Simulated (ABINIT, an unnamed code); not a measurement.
# W (Tungsten): phonons and their coupling to the electrons, part 2 of 6

Aim: phonons of metallic W (Tungsten) and how strongly they couple to the electrons.

ABINIT 10.8.3; DFT PBE, scalar-relativistic, plane waves, PseudoDojo norm-conserving pseudopotentials.

So far. Step 3 (Relaxing the cell and atoms): The volume changes by +1.8 % in this run and stands +1.8 % from the first cell. Step 4 (Self-consistent run for the response): The cell stands at -0.23 GPa: the relaxation ran with a smoothed and higher cutoff, and the difference is a stress of the finite basis. The relaxed cell has a = 3.184 Å (conventional setting).

## Step 5: Zone-centre response

At q = 0 one unit cell holds all displacements. The response is solved for single atoms along the cell's directions, and symmetry skips those that follow from others. The crystal is treated as a metal, which screens a static field, so no field response is asked.

Contents of dfpt_gamma.abi:

```

# common to the responses
getwfk_filepath "gso_WFK"
kptopt 2
nqpt 1
qpt 0.0 0.0 0.0
asr 0
chneut 0

# displacements
rfphon 1
rfatpol 1 1
rfdir 1 1 1
tolvrs 1.0d-10
prtwf 0
prtpot 1

# basis, mesh and filling
ecut 31.0
ngkpt 16 16 16
nshiftk 1
shiftk 0.0 0.0 0.0
istwfk *1
occopt 7
tsmear 0.01
nband 13
nstep 100
diemac 1000000.0
prtebands 0
prtgsr 0

# cell and atoms
acell 3*1.0 Angstrom
rprim 
    -1.59179952 1.59179952 1.59179952
    1.59179952 -1.59179952 1.59179952
    1.59179952 1.59179952 -1.59179952
ntypat 1
znucl 74
natom 1
typat 1
xred 
    0.0 0.0 0.0
pp_dirpath "./pseudo"
pseudos "W.upf"
```

The run is started by

```bash
$ OMP_NUM_THREADS=1 mpirun -n 16 abinit dfpt_gamma.abi > dfpt_gamma.log
```

Numbers of over 12 decimals in the logs are rounded to 6 here.

dfpt_gamma.abo, the main output file:

```text
[banners, grids, parts of the stress and lines that vanish by symmetry left out]
- input  file    -> dfpt_gamma.abi
- output file    -> dfpt_gamma.abo
- root for input  files -> dfpt_gammai
- root for output files -> dfpt_gammao

 Symmetries : space group Im -3 m (#229); Bravais cI (body-center cubic)
================================================================================
 Values of the parameters that define the memory need of the present run (RF).
     intxc =       0      iscf =       7    lmnmax =       8     lnmax =       8
     mgfft =      30  mpssoang =       4    mqgrid =    3001     natom =       1
  nloc_mem =       1    nspden =       1   nspinor =       1    nsppol =       1
      nsym =      48    n1xccc =    2501    ntypat =       1    occopt =       7
   xclevel =       2
-    mband =          13        mffmem =           1         mkmem =         129
-   mkqmem =         129        mk1mem =         129           mpw =         935
      nfft =       27000          nkpt =        2052
- my_mband =          13
================================================================================
================================================================================

--------------------------------------------------------------------------------
------------- Echo of variables that govern the present computation ------------
--------------------------------------------------------------------------------
-
- outvars: echo of selected default values
-   iomode0 =  0 , fftalg0 =312 , wfoptalg0 =  0
-
- outvars: echo of global parameters not present in the input file
-  max_nthreads =    1
-
 -outvars: echo values of preprocessed input variables --------
            acell      1.8897261259E+00  1.8897261259E+00  1.8897261259E+00 Bohr
              amu      1.83850000E+02
              asr           0
           chneut           0
             ecut      3.10000000E+01 Hartree
-          fftalg         312
           istwfk        1    0    0    0    0    0    0    0    1    0
                         0    0    0    0    0    0    0    0    0    0
                         0    0    0    0    0    0    0    0    0    0
                         0    0    0    0    0    0    0    0    0    0
                         0    0    0    0    0    0    0    0    0    0
                       outvar_i_n : Printing only first  50 k-points.
              ixc     -101130
              kpt      0.00000000E+00  0.00000000E+00  0.00000000E+00
                       6.25000000E-02  0.00000000E+00  0.00000000E+00
                       1.25000000E-01  0.00000000E+00  0.00000000E+00
                       1.87500000E-01  0.00000000E+00  0.00000000E+00
                       [...]
                       outvar_i_n : Printing only first  50 k-points.
           kptopt           2
         kptrlatt       16    0    0      0   16    0      0    0   16
          kptrlen      8.33619465E+01
P           mkmem         129
P          mkqmem         129
P          mk1mem         129
            natom           1
            nband          13
           nbdbuf           2
            ngfft          30      30      30
             nkpt        2052
             nqpt           1
            nstep         100
             nsym          48
           ntypat           1
              occ      2.000000  2.000000  2.000000  2.000000  2.000000  2.000000
                       2.000000  0.000000  0.000000  0.000000  0.000000  0.000000
                       0.000000
                       2.000000  2.000000  2.000000  2.000000  2.000000  2.000000
                       [...]
                       prtocc : prtvol=0, do not print more k-points.
           occopt           7
        optdriver           1
        prtebands           0
           prtgsr           0
           prtpot           1
            prtwf           0
           rfphon           1
            rprim     -1.5917995200E+00  1.5917995200E+00  1.5917995200E+00
                       1.5917995200E+00 -1.5917995200E+00  1.5917995200E+00
                       1.5917995200E+00  1.5917995200E+00 -1.5917995200E+00
          spgroup         229
           symrel      1  0  0   0  1  0   0  0  1      -1  0  0   0 -1  0   0  0 -1
                      -1 -1 -1   0  0  1   0  1  0       1  1  1   0  0 -1   0 -1  0
                       0  1  0   1  0  0  -1 -1 -1       0 -1  0  -1  0  0   1  1  1
                       0  0  1  -1 -1 -1   1  0  0       0  0 -1   1  1  1  -1  0  0
                       [...]
           tolvrs      1.00000000E-10
            typat      1
              wtk        0.00024    0.00049    0.00049    0.00049    0.00049    0.00049
                         0.00049    0.00049    0.00024    0.00049    0.00049    0.00049
                         0.00049    0.00049    0.00049    0.00049    0.00049    0.00049
                         0.00049    0.00049    0.00049    0.00049    0.00049    0.00049
                       [...]
                       outvars : Printing only first  50 k-points.
            znucl       74.00000

================================================================================

 chkinp: Checking input parameters for consistency.

================================================================================
== DATASET  1 ==================================================================
-   mpi_nproc: 16, omp_nthreads: 1 (-1 if OMP is not activated)

--- !DatasetInfo
iteration_state: {dtset: 1, }
dimensions: {natom: 1, nkpt: 2052, mband: 13, nsppol: 1, nspinor: 1, nspden: 1, mpw: 935, }
cutoff_energies: {ecut:  31.0, pawecutdg:  -1.0, }
electrons: {nelect:   1.40000000E+01, charge:   0.00000000E+00, occopt:   7.00000000E+00, tsmear:   1.00000000E-02, }
meta: {optdriver: 1, rfphon: 1, }
...

 mkfilename: getwfk from: gso_WFK

 Real(R)+Recip(G) space primitive vectors, cartesian coordinates (Bohr,Bohr^-1):
 R(1)= -3.0080651  3.0080651  3.0080651  G(1)=  0.0000000  0.1662198  0.1662198
 R(2)=  3.0080651 -3.0080651  3.0080651  G(2)=  0.1662198  0.0000000  0.1662198
 R(3)=  3.0080651  3.0080651 -3.0080651  G(3)=  0.1662198  0.1662198  0.0000000
 Unit cell volume ucvol=  1.0887338E+02 bohr^3
 Angles (23,13,12)=  1.09471221E+02  1.09471221E+02  1.09471221E+02 degrees
 setup1 : take into account q-point for computing boxcut.

 getcut: wavevector=  0.0000  0.0000  0.0000  ngfft=  30  30  30
         ecut(hartree)=     31.000   => boxcut(ratio)=   2.29735

 getcut : COMMENT -
  Note that boxcut > 2.2 ; recall that boxcut=Gcut(box)/Gcut(sphere) = 2
  is sufficient for exact treatment of convolution.
  Such a large boxcut is a waste : you could raise ecut
  e.g. ecut=   40.903130 Hartrees makes boxcut=2

--- Pseudopotential description ------------------------------------------------
- pspini: atom type   1  psp file is ./pseudo/W.upf

   1.63903531E+02                                ecore*ucvol(ha*bohr**3)
--------------------------------------------------------------------------------

 ==>  initialize data related to q vector <==

 The list of irreducible perturbations for this q vector is:
    1)    idir= 1    ipert=   1

================================================================================

 The perturbation idir=   2  ipert=   1 is
 symmetric of a previously calculated perturbation.
 So, its SCF calculation is not needed.

 The perturbation idir=   3  ipert=   1 is
 symmetric of a previously calculated perturbation.
 So, its SCF calculation is not needed.

--------------------------------------------------------------------------------
 Perturbation wavevector (in red.coord.)   0.000000  0.000000  0.000000
 Perturbation : displacement of atom   1   along direction   1
 Found     6 symmetries that leave the perturbation invariant.
 symkpt : the number of k-points, thanks to the symmetries,
 is reduced to   417 .

--------------------------------------------------------------------------------

--------------------------------------------------------------------------------

 dfpt_looppert : total number of electrons, from k and k+q
  fully or partially occupied states are    1.400000E+01 and    1.400000E+01.
 Initialisation of the first-order wave-functions :
  ireadwf=   0

--- !BeginCycle
iteration_state: {dtset: 1, }
solver: {iscf: 7, nstep: 100, nline: 4, wfoptalg: 0, }
tolerances: {tolvrs: 1.00E-10, }
...

     iter   2DEtotal(Ha)        deltaE(Ha) residm    vres2
-ETOT  1  0.386750     -1.369E+03 3.685E+00 2.827E+02
 ETOT  2  2.79059332723364E-03 -3.840E-01 1.305E-01 5.451E+00
 ETOT  3  6.50144990856916E-04 -2.140E-03 1.390E-03 2.289E-01
 ETOT  4  5.55461245483002E-04 -9.468E-05 5.068E-04 5.951E-03
 ETOT  5  5.52585058301247E-04 -2.876E-06 4.835E-06 6.725E-06
 ETOT  6  5.52582688840175E-04 -2.369E-09 2.507E-06 1.140E-08
 ETOT  7  5.52582721354611E-04  3.251E-11 2.176E-08 1.442E-10
 ETOT  8  5.52582697025628E-04 -2.433E-11 1.157E-08 1.494E-13

 At SCF step    8       vres2   =  1.49E-13 < tolvrs=  1.00E-10 =>converged.
================================================================================

 ----iterations are completed or convergence reached----

 Mean square residual over all n,k,spin=   35.129E-13; max=  11.568E-09

 Thirteen components of 2nd-order total energy (hartree) are
 1,2,3: 0th-order hamiltonian combined with 1st-order wavefunctions
     kin0=   8.88913813E+02 eigvalue=   3.90202580E+01  local=  -7.31641451E+02
 4,5,6: 1st-order hamiltonian combined with 1st and 0th-order wfs
 loc psp =  -1.82865945E+03  Hartree=   3.88202302E+02     xc=  -8.93822412E+01
 note that "loc psp" includes a xc core correction that could be resolved
 7,8,9: eventually, occupation + non-local contributions
    edocc=   2.71890242E+02     enl0=   6.01921405E+02   enl1=  -9.09189200E+02
 1-9 gives the relaxation energy (to be shifted if some occ is /=2.0)
   erelax=  -1.36892433E+03
 10,11,12 Non-relaxation  contributions : frozen-wavefunctions and Ewald
 fr.local=   8.86691740E+02 fr.nonlo=   4.54595506E+02  Ewald=   0.00000000E+00
 13,14 Frozen wf xc core corrections (1) and (2)
 frxc 1  =  -1.53678069E+02  frxc 2 =   1.81315703E+02
 Resulting in :
 2DEtotal=    0.5525826970E-03 Ha. Also 2DEtotal=    0.150365412016E-01 eV
    (2DErelax=   -1.3689243266E+03 Ha. 2DEnonrelax=    1.3689248792E+03 Ha)
    (  non-var. 2DEtotal :    5.5253076533E-04 Ha)

================================================================================

 ---- first-order wavefunction calculations are completed ----

 ==> Compute Derivative Database <==

  2nd-order matrix (non-cartesian coordinates, masses not included,
   asr not included )
     j1       j2             matrix element
  dir pert dir pert     real part     imaginary part

   1    1   1    1         0.0005525308         0.0000000000
   1    1   2    1        -0.0001841769         0.0000000000
   1    1   3    1        -0.0001841769         0.0000000000
   1    1   2    3         0.0000000000         0.0000000000
   1    1   3    3         0.0000000000         0.0000000000

   2    1   1    1        -0.0001841769         0.0000000000
   2    1   2    1         0.0005525308         0.0000000000
   2    1   3    1        -0.0001841769         0.0000000000
   2    1   1    3         0.0000000000         0.0000000000
   2    1   3    3         0.0000000000         0.0000000000

   3    1   1    1        -0.0001841769         0.0000000000
   3    1   2    1        -0.0001841769         0.0000000000
   3    1   3    1         0.0005525308         0.0000000000
   3    1   1    3         0.0000000000         0.0000000000
   3    1   2    3         0.0000000000         0.0000000000

   1    3   2    1         0.0000000000         0.0000000000
   1    3   3    1         0.0000000000         0.0000000000

   2    3   1    1         0.0000000000         0.0000000000
   2    3   3    1         0.0000000000         0.0000000000

   3    3   1    1         0.0000000000         0.0000000000
   3    3   2    1         0.0000000000         0.0000000000

  Dynamical matrix, in cartesian coordinates,
   if specified in the inputs, asr has been imposed
     j1       j2             matrix element
  dir pert dir pert     real part    imaginary part

   1    1   1    1         0.0000203545         0.0000000000
   1    1   2    1        -0.0000000000         0.0000000000
   1    1   3    1        -0.0000000000         0.0000000000

   2    1   1    1        -0.0000000000         0.0000000000
   2    1   2    1         0.0000203545         0.0000000000
   2    1   3    1        -0.0000000000         0.0000000000

   3    1   1    1        -0.0000000000         0.0000000000
   3    1   2    1        -0.0000000000         0.0000000000
   3    1   3    1         0.0000203545         0.0000000000

  Phonon wavevector (reduced coordinates) :  0.00000  0.00000  0.00000
 Phonon energies in Hartree :
   7.793248E-06  7.793248E-06  7.793248E-06
 Phonon frequencies in cm-1    :
-  1.710420E+00  1.710420E+00  1.710420E+00

== END DATASET(S) ==============================================================
================================================================================

 -outvars: echo values of variables after computation
            acell      1.8897261259E+00  1.8897261259E+00  1.8897261259E+00 Bohr
           etotal      5.5258269703E-04
            fcart      0.0000000000E+00  0.0000000000E+00  0.0000000000E+00
           strten      0.0000000000E+00  0.0000000000E+00  0.0000000000E+00
================================================================================
```

With one atom there are acoustic modes alone, which should vanish; they come out at 1.71 cm⁻¹ in size, the error that the sum rule removes later.

## Step 6: Phonons on a q mesh

Linear response treats each wavevector of the 4×4×4 mesh in the unit cell; the first-order potentials are kept for the electron-phonon matrix elements.

Contents of dfpt_q.abi:

```
ndtset 7

# wavevectors
qpt1 0.25 0.0 0.0
qpt2 0.5 0.0 0.0
qpt3 0.25 0.25 0.0
qpt4 0.25 0.25 0.25
qpt5 -0.25 0.25 0.25
qpt6 0.5 0.5 0.25
qpt7 0.5 0.5 0.5

# displacements
getwfk_filepath "gso_WFK"
getwfq_filepath "gso_WFK"
kptopt 3
nqpt 1
rfphon 1
rfatpol 1 1
rfdir 1 1 1
tolvrs 1.0d-10
prtwf 0
prtpot 1

# basis, mesh and filling
ecut 31.0
ngkpt 16 16 16
nshiftk 1
shiftk 0.0 0.0 0.0
istwfk *1
occopt 7
tsmear 0.01
nband 13
nstep 100
diemac 1000000.0
prtebands 0
prtgsr 0

# cell and atoms
acell 3*1.0 Angstrom
rprim 
    -1.59179952 1.59179952 1.59179952
    1.59179952 -1.59179952 1.59179952
    1.59179952 1.59179952 -1.59179952
ntypat 1
znucl 74
natom 1
typat 1
xred 
    0.0 0.0 0.0
pp_dirpath "./pseudo"
pseudos "W.upf"
```

The run is started by

```bash
$ OMP_NUM_THREADS=1 mpirun -n 16 abinit dfpt_q.abi > dfpt_q.log
```

dfpt_q.abo, the main output file:

```text
[banners, grids, parts of the stress and lines that vanish by symmetry left out]
- input  file    -> dfpt_q.abi
- output file    -> dfpt_q.abo
- root for input  files -> dfpt_qi
[...]
DATASET    1 : space group Im -3 m (#229); Bravais cI (body-center cubic)
[...]
nfft =       27000          nkpt =        4096
[...]
DATASET    2 : space group Im -3 m (#229); Bravais cI (body-center cubic)
[...]
nfft =       27000          nkpt =        4096
[...]
DATASET    3 : space group Im -3 m (#229); Bravais cI (body-center cubic)
[...]
nfft =       27000          nkpt =        4096
[...]
DATASET    4 : space group Im -3 m (#229); Bravais cI (body-center cubic)
[...]
nfft =       27000          nkpt =        4096
[...]
DATASET    5 : space group Im -3 m (#229); Bravais cI (body-center cubic)
[...]
nfft =       27000          nkpt =        4096
[...]
DATASET    6 : space group Im -3 m (#229); Bravais cI (body-center cubic)
[...]
nfft =       27000          nkpt =        4096
[...]
DATASET    7 : space group Im -3 m (#229); Bravais cI (body-center cubic)
[...]
nfft =       27000          nkpt =        4096
[...]
== DATASET  1 ==================================================================
[...]
cutoff_energies: {ecut:  31.0, pawecutdg:  -1.0, }
[...]
Perturbation : displacement of atom   1   along direction   1
[...]
-ETOT  1   16.544294681452     -1.746E+03 3.864E+00 2.845E+05
 ETOT  2   31.109955932165      1.457E+01 2.992E+00 5.935E+05
 ETOT  3   3.989433     -2.712E+01 1.056E+00 3.194E+03
 ETOT  4   3.833562     -1.559E-01 5.827E-02 1.318E+01
 ETOT  5   3.832950     -6.119E-04 4.579E-02 2.992E-02
[...]
At SCF step   11       vres2   =  5.73E-12 < tolvrs=  1.00E-10 =>converged.
[...]
Perturbation : displacement of atom   1   along direction   2
[...]
-ETOT  1   2.214077     -1.382E+03 3.584E+00 2.557E+02
[...]
At SCF step    9       vres2   =  1.95E-11 < tolvrs=  1.00E-10 =>converged.
[...]
Phonon wavevector (reduced coordinates) :  0.25000  0.00000  0.00000
 Phonon energies in Hartree :
[...]
Phonon frequencies in cm-1    :
-  9.809810E+01  9.865253E+01  1.599270E+02
[...]
== DATASET  2 ==================================================================
[...]
cutoff_energies: {ecut:  31.0, pawecutdg:  -1.0, }
[...]
Perturbation : displacement of atom   1   along direction   1
[...]
-ETOT  1   10.208442044687     -1.736E+03 1.695E+01 2.145E+04
[...]
At SCF step    9       vres2   =  4.97E-11 < tolvrs=  1.00E-10 =>converged.
[...]
Perturbation : displacement of atom   1   along direction   2
[...]
-ETOT  1   4.106299     -1.397E+03 5.866E+00 2.557E+02
[...]
At SCF step    8       vres2   =  2.72E-11 < tolvrs=  1.00E-10 =>converged.
[...]
Phonon wavevector (reduced coordinates) :  0.50000  0.00000  0.00000
 Phonon energies in Hartree :
[...]
Phonon frequencies in cm-1    :
-  1.298556E+02  1.453944E+02  2.164515E+02
[...]
== DATASET  3 ==================================================================
[...]
cutoff_energies: {ecut:  31.0, pawecutdg:  -1.0, }
[...]
Perturbation : displacement of atom   1   along direction   1
[...]
-ETOT  1   7.502097     -1.553E+03 3.642E+00 1.270E+04
[...]
Perturbation : displacement of atom   1   along direction   3
[...]
-ETOT  1   4.539420     -1.396E+03 6.293E+00 5.924E+02
[...]
Phonon wavevector (reduced coordinates) :  0.25000  0.25000  0.00000
 Phonon energies in Hartree :
[...]
Phonon frequencies in cm-1    :
-  1.457438E+02  1.638894E+02  1.936948E+02
[...]
== DATASET  4 ==================================================================
[...]
cutoff_energies: {ecut:  31.0, pawecutdg:  -1.0, }
[...]
Perturbation : displacement of atom   1   along direction   1
[...]
-ETOT  1   7.109892     -1.567E+03 4.647E+00 4.778E+03
[...]
Phonon wavevector (reduced coordinates) :  0.25000  0.25000  0.25000
 Phonon energies in Hartree :
[...]
Phonon frequencies in cm-1    :
-  1.762663E+02  1.762663E+02  1.762663E+02
[...]
== DATASET  5 ==================================================================
[...]
cutoff_energies: {ecut:  31.0, pawecutdg:  -1.0, }
[...]
Perturbation : displacement of atom   1   along direction   1
[...]
-ETOT  1   9.057932     -1.565E+03 5.466E+00 4.521E+04
[...]
Phonon wavevector (reduced coordinates) : -0.25000  0.25000  0.25000
 Phonon energies in Hartree :
[...]
Phonon frequencies in cm-1    :
-  1.310483E+02  1.310483E+02  1.953067E+02
[...]
== DATASET  6 ==================================================================
[...]
cutoff_energies: {ecut:  31.0, pawecutdg:  -1.0, }
[...]
Perturbation : displacement of atom   1   along direction   1
[...]
-ETOT  1   8.348786     -1.642E+03 4.250E+00 9.353E+03
[...]
Perturbation : displacement of atom   1   along direction   3
[...]
-ETOT  1   7.312298     -1.490E+03 7.703E+00 7.343E+03
[...]
At SCF step   11       vres2   =  5.63E-12 < tolvrs=  1.00E-10 =>converged.
[...]
Phonon wavevector (reduced coordinates) :  0.50000  0.50000  0.25000
 Phonon energies in Hartree :
[...]
Phonon frequencies in cm-1    :
-  1.513882E+02  1.770258E+02  1.997654E+02
[...]
== DATASET  7 ==================================================================
[...]
cutoff_energies: {ecut:  31.0, pawecutdg:  -1.0, }
[...]
Perturbation : displacement of atom   1   along direction   1
[...]
-ETOT  1   6.766180     -1.567E+03 4.663E+00 2.958E+03
[...]
ETOT  8   5.759363     -2.321E-10 1.138E-09 2.355E-10
 ETOT  9   5.759363     -1.410E-11 3.009E-11 1.653E-12
 At SCF step    9       vres2   =  1.65E-12 < tolvrs=  1.00E-10 =>converged.
[...]
Phonon wavevector (reduced coordinates) :  0.50000  0.50000  0.50000
 Phonon energies in Hartree :
[...]
Phonon frequencies in cm-1    :
-  1.746272E+02  1.746272E+02  1.746272E+02
[...]
fcart7     0.0000000000E+00  0.0000000000E+00  0.0000000000E+00
       
================================================================================
```

Hardware: 16 MPI ranks.

This step gave:

```
lowest mode on the q mesh (acoustic ones at the zone centre apart) : 98.1 cm⁻¹
```

Frequencies (cm⁻¹) before the sum rule at the irreducible wavevectors but Γ, which is solved apart; negative means imaginary. Frequencies by wavevector:

```
  q (fractions)  star  mode 1  mode 2  mode 3
       0.25 0 0    12    98.1   98.65   159.9
        0.5 0 0     6   129.9   145.4   216.4
    0.25 0.25 0    24   145.7   163.9   193.7
 0.25 0.25 0.25     2   176.3   176.3   176.3
-0.25 0.25 0.25     6   131.1   131.1   195.3
   0.5 0.5 0.25    12   151.4     177   199.8
    0.5 0.5 0.5     1   174.6   174.6   174.6
```

(Continued in part 3 of 6.)

[Host names and launcher messages were left out of these logs when they were recorded.]

[Logs are printed without paths, hosts, clocks, repeated set-up lines and the standing remarks that a program may print on its own settings, such as how far it seeks lower states.]

[Hosts, paths, dates, database ids (printed as entryN), source tags and the programs' standing remarks are cut or masked in the printed files.]
